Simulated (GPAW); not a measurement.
Planning a run of GPAW 26.7.0 on PbSe (Clausthalite). The input:

```python
import json
import numpy as np
from gpaw.mpi import world
from gpaw.response.g0w0 import G0W0

gw = G0W0('full.gpw',
    filename='gw',
    kpts=[0, 7],
    bands=(8, 12),
    ecut=90,
    nbands=111,
    integrate_gamma='WS',
    ppa=True,
    xc='rALDA',
    fxc_mode='GWG')
gw.calculate()
res = {mode: {k: v for k, v in r.items() if k != 'sigma_eskwn'}
       for mode, r in gw.all_results.items()}

if world.rank == 0:
    with open('result.json', 'w') as f:
        json.dump(res, f, default=lambda x: x.tolist())
```

```sh
mpirun -n 4 gpaw python run.py
```

The stored states that it reads are on a 4×4×4 mesh. It takes space group Fm-3m (No. 225, cubic). The conventional cell has a = 6.121 Å, b = 6.121 Å, c = 6.121 Å, α = 90.00°, β = 90.00°, γ = 90.00°. Pb has 6 Se at 3.06 Å nearest. Nearest to Se lie 6 Pb at 3.06 Å. Farther neighbours and most contacts between anions are not listed.

**Question.** Estimate wall time and host memory on 4 MPI ranks of Arm Neoverse V2, shared host.

It took 71 s; on shared hardware allow 36 s to 2.4 min. Peak host memory was 2.9 GiB.

The screening grows as filled bands × empty bands × pairs of k points, times the square of the screening basis for the matrix.

[Paths, hosts, dates, memory and timing lines, banners, echoed tables and standing remarks are left out of the program output.]

[Logs are printed without paths, hosts, clocks, repeated set-up lines and the standing remarks that a program may print on its own settings, such as how far it seeks lower states.]

[Runs of the session that timed out or met a known fault of the program may be left out.]

[Hosts, paths, dates, database ids (printed as entryN), source tags and the programs' standing remarks are cut or masked in the printed files.]
